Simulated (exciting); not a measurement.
Two BSE runs for the Mg K edge of Mg3ZnO4, space group Pm-3m. Run A: exciting, all-electron LAPW+lo, LDA, exchange and screened direct term (singlet BSE), 4×4×4 shifted k points, 28 conduction bands, |G+q| up to 3 bohr⁻¹, full RPA screening with nempty = 55, Lorentzian half width 0.45 eV. Run B differs in one setting: k mesh, kernel cutoff, basis, band set, screening or width.

Energy from the Kohn–Sham onset, core level to the lowest empty state found on the meshes used; one zero for both, scaled to A's maximum:

```csv
E (eV),A,B
-3.0,0.02,0.05
-2.5,0.02,0.05
-2.0,0.02,0.06
-1.5,0.03,0.07
-1.0,0.03,0.09
-0.5,0.04,0.10
0.0,0.05,0.13
0.5,0.08,0.16
1.0,0.12,0.21
1.5,0.18,0.28
2.0,0.32,0.37
2.5,0.55,0.47
3.0,0.83,0.55
3.5,0.85,0.60
4.0,0.66,0.61
4.5,0.63,0.61
5.0,0.68,0.63
5.5,0.73,0.65
6.0,0.71,0.66
6.5,0.73,0.69
7.0,0.88,0.71
7.5,0.88,0.71
8.0,0.72,0.70
8.5,0.71,0.70
9.0,0.75,0.71
9.5,0.90,0.73
10.0,0.98,0.73
10.5,0.97,0.70
11.0,0.83,0.62
11.5,0.54,0.53
12.0,0.36,0.44
12.5,0.28,0.36
13.0,0.23,0.31
13.5,0.19,0.27
14.0,0.17,0.24
14.5,0.17,0.22
15.0,0.17,0.20
15.5,0.15,0.19
16.0,0.15,0.19
16.5,0.16,0.19
17.0,0.18,0.18
```

Q: Which is the likeliest?

The half width (eV) from 0.45 to 1.35. Against run A the r.m.s. difference is 21 %. The highest maximum lies at 9.8 eV (0.73), against 10.3 eV (1.00). Only the width of each line changes; the area stays. A table step wider than the lines misses their tops. Other settings could leave a like mark; this is the change that was made.

Measured cost of this study's runs, whether or not they are used above (exciting, LDA, LAPW, Mg3ZnO4, 8 atoms), on shared hosts:

| run | k-mesh | empty bands | hardware | runs | wall time |
| --- | --- | --- | --- | --- | --- |
| SCF | 3×3×3 | – | 4 MPI ranks of Intel Xeon at 2.50GHz (Skylake/Cascade Lake) | 2 | 93 to 96 s each |
| core-level BSE | 4×4×4 | 28 | 4 MPI ranks of Intel Xeon at 2.50GHz (Skylake/Cascade Lake) | 1 | 48 min |
| core-level BSE, from stored matrix elements | 4×4×4 | 28 | 4 threads of Intel Xeon at 2.50GHz (Skylake/Cascade Lake) | 1 | 66 s |

Each time is that of one step. Some steps read the files of earlier runs, which need not all be listed here.

[Banner, clock and machine lines of the logs are left out without a mark of their own.]

[Logs are printed without paths, hosts, clocks, repeated set-up lines and the standing remarks that a program may print on its own settings, such as how far it seeks lower states.]

[Hosts, paths, dates, database ids (printed as entryN), source tags and the programs' standing remarks are cut or masked in the printed files.]
